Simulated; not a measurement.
# ThGeO4 (I4_1/amd): As_O, q = −1, part 2 of 2

Aim: the structure, spin and electronic states of As_O in ThGeO4 (I4_1/amd) with charge −1. The model is a cell of 48 host atoms with 1 O taken out and 1 As put in.

Plane-wave PAW DFT, PBEsol; relaxation and single points of a defect supercell at fixed charge in a uniform background.

So far. Step 3 (Levels and charges at this geometry): Under PBEsol at the first k-point of a 2×2×2 shifted mesh, the highest filled state is spread over 4 of 48 atoms, and the lowest empty one, 2.31 eV above it, is spread over 31 of 48 atoms.

## 3. Levels and charges at this geometry (continued)

Electrostatic potential energy in the ac plane at fractional y = 0.502, through the centre, with atoms of Th and Ge and O within 0.45 Å of it. With pseudopotentials it is smooth inside the atoms' cores, unlike the true potential.

Ten even steps from '_' (-34 eV) to '@' (15 eV), each cell a mean:
```
%%%%%%####%%@@@@@@@@%%==________..**%%##++**%%%%%%%%%%
@@%%####**##%%@@@@@@@@%%++::____::**%%@@%%##@@@@@@@@@@
@@##--==**##%%@@@@@@@@@@%%##++++**##%%@@@@@@@@@@@@@@@@
@@%%--..==##%%@@@@@@@@@@@@@@%%%%%%%%@@@@@@@@@@@@@@@@@@
@@@@##==++%%@@@@@@@@@@@@@@@@@@@@@@@@@@@@@@@@@@@@@@@@@@
@@@@@@@@@@@@@@@@@@@@@@@@@@@@@@@@@@@@@@@@@@@@@@@@@@@@@@
@@@@@@@@@@@@@@@@@@@@@@@@@@@@@@@@@@@@@@@@@@@@@@@@@@@@@@
@@@@@@@@@@@@@@@@@@@@@@@@@@@@@@@@@@@@@@@@%%%%%%@@@@@@@@
@@@@@@@@@@@@@@@@@@@@@@@@%%@@@@@@@@@@@@@@%%####%%%%@@@@
@@@@@@@@@@@@@@@@@@@@%%##****##%%@@@@@@@@%%##**##%%%%@@
%%%%%%@@@@@@@@@@@@@@%%**--::--++%%@@@@@@@@%%##**##%%%%
%%%%##%%%%@@@@@@@@@@%%##--..__..++%%@@@@@@@@**==++%%%%
%%##****##%%%%@@%%%%%%%%++::____::**%%@@@@@@%%++==##%%
%%##**++**##%%%%##++****##++--::::++%%%%@@@@@@%%##%%@@
@@%%##******##%%##++##****####++++**==--**@@@@@@@@@@@@
@@@@%%%%####%%%%%%****##****%%%%%%%%--____++@@@@@@@@@@
@@@@@@@@%%##%%%%@@%%**++++**%%@@@@@@##::__::%%@@@@@@@@
@@@@@@@@++--**%%@@@@%%####%%%%@@@@@@@@%%++++%%@@@@@@@@
@@@@@@@@##::::##@@@@@@@@@@@@@@@@@@@@@@@@%%%%%%@@@@@@@@
@@@@@@@@@@##++##%%%%%%%%%%%%@@@@@@@@@@%%%%##%%%%@@@@@@
@@@@@@@@@@@@@@@@%%##**++++**%%@@@@@@@@%%##******%%@@@@
@@@@@@@@@@@@@@@@%%##--____..==##%%@@@@%%##**==++**%%@@
@@@@@@@@@@@@@@@@@@##--________--##%%@@%%%%##++==++##%%
%%%%%%%%%%@@@@@@@@%%++__________==%%%%####%%##****##%%
```
Columns run along a (9.7 Å; values clipped at the 3rd and 97th percentile), rows up along c (10.2 Å). Atoms in or near the plane, at fractional coordinates: Th at (0.49, 0.01), Ge at (0.53, 0.49), O at (0.12, 0.87), O at (0.74, 0.34).

## 4. A variation

The first relaxation is repeated from another random start, with a change in its input.

Contents of qm1.try1/input.yaml:

```yaml
crystal:
  lattice:
    - [0.0, 7.23753662, 6.53044721]
    - [7.23753662, 0.0, 6.53044721]
    - [7.23753662, 7.23753662, 0.0]
  atoms:
    - { symbol: Th, position: [0.0, 0.0, 0.5] }
    - { symbol: Th, position: [0.25, 0.25, 0.75] }
[... 2 atom lines left out ...]
    - { symbol: Th, position: [0.125, 0.625, 0.375] }
[... 9 atom lines left out ...]
    - { symbol: Ge, position: [0.5, 0.5, 0.5] }
[... 3 atom lines left out ...]
    - { symbol: O, position: [0.50179468, 0.31917169, 0.68082831] }
[... 1 atom line left out ...]
    - { symbol: O, position: [0.12679468, 0.44417169, 0.87320532] }
    - { symbol: O, position: [0.37679468, 0.69417169, 0.12320532] }
[... 2 atom lines left out ...]
    - { symbol: O, position: [0.19417169, 0.87679468, 0.30582831] }
    - { symbol: O, position: [0.44417169, 0.12679468, 0.55582831] }
[... 3 atom lines left out ...]
    - { symbol: As, position: [0.31917169, 0.50179468, 0.49820532] }
[... 3 atom lines left out ...]
    - { symbol: O, position: [0.49820532, 0.68082831, 0.50179468] }
[... 6 atom lines left out ...]
    - { symbol: O, position: [0.05582831, 0.37320532, 0.62679468] }
[... 5 atom lines left out ...]
    - { symbol: O, position: [0.68082831, 0.49820532, 0.31917169] }
    - { symbol: O, position: [0.93082831, 0.74820532, 0.56917169] }
  host:
    repeats: [1, 1, 1]
    atoms:
      - { symbol: Th, position: [0.0, 0.0, 0.5] }
      - { symbol: Th, position: [0.25, 0.25, 0.75] }
      # ... 46 more atoms of the perfect host
total_charge: -1
basis:
  ecutwfc: 420
  xc_grid: 2
hamiltonian:
  xc: pbesol
kpoints:
  mp_grid: { grid: [1, 1, 1] }
scf:
  occupations: { method: fixed }
  max_iter: 100
output:
  forces: true
  charged_corrections:
    epsilon: [3.93, 3.93, 4.27]
    static_epsilon: [14.55, 14.55, 13.71]
    defect_position: [0.319172, 0.501795, 0.498205]
relax:
  f_tol: 0.05
  max_steps: 40
  random_displacement: { amplitude: 0.05, seed: 6348 }
```

Started as:

```bash
$ dft run input.yaml --threads 4 --pin off --max-ram 7536MiB --backend cpu --events-out ev --progress --plain --runs-dir out
```

Run time: 55 s. Hardware: 4 threads of Arm Neoverse V2, shared host; peak memory 0.94 GiB; 3.4 min of CPU time.

What was changed: loose forces. The energy moves by 0.7 meV alone, so this change doesn't matter here.

## 5. Outcome

```json
{"charge": "−1", "total moment": "none, the run has no spin polarisation", "energy gained in the first finished relaxation of this state as set up": "8.41 eV, from the randomly displaced start", "largest displacement from the ideal sites": "1.31 Å", "neighbours of As30": "Ge 2.25, Ge 2.68, Th 2.84, O 2.88, O 2.88, O 2.97 Å", "move of As30 off its site": "1.31 Å", "highest filled state at the first k-point": "spread over 4 of 48 atoms", "lowest empty state at the first k-point": "2.31 eV above it, spread over 31 of 48 atoms"}
```

What this shows: At charge −1 the cell relaxes by 8.41 eV from its start (a figure that depends in part on that start) in its first finished relaxation; after the last one (PBEsol) atoms stand up to 1.31 Å from the ideal sites; at the first k-point the highest filled state is spread over 4 of 48 atoms and the lowest empty one lies 2.31 eV above it. The energy fell by 8.410 eV from the randomly displaced start; against the sites as typed, As30 ends farthest off, by 1.31 Å, once the mean shift is taken out. As30 ends 1.32 Å from where it was put, so the defect's name tells the start alone. What this leaves open: PBEsol makes the gap too small and tends to spread out bound carriers; spin–orbit coupling, which can matter with heavy atoms, is left out.

[Logs are printed without paths, hosts, clocks, repeated set-up lines and the standing remarks that a program may print on its own settings, such as how far it seeks lower states.]

[Hosts, paths, dates, database ids (printed as entryN), source tags and the programs' standing remarks are cut or masked in the printed files.]

[A defect's name tells the site on which it was built; relaxed atoms can leave that site.]

[For some hosts the program warned that the k-mesh of the response run may be too coarse for force constants and the static dielectric constant; such warnings are not shown here.]
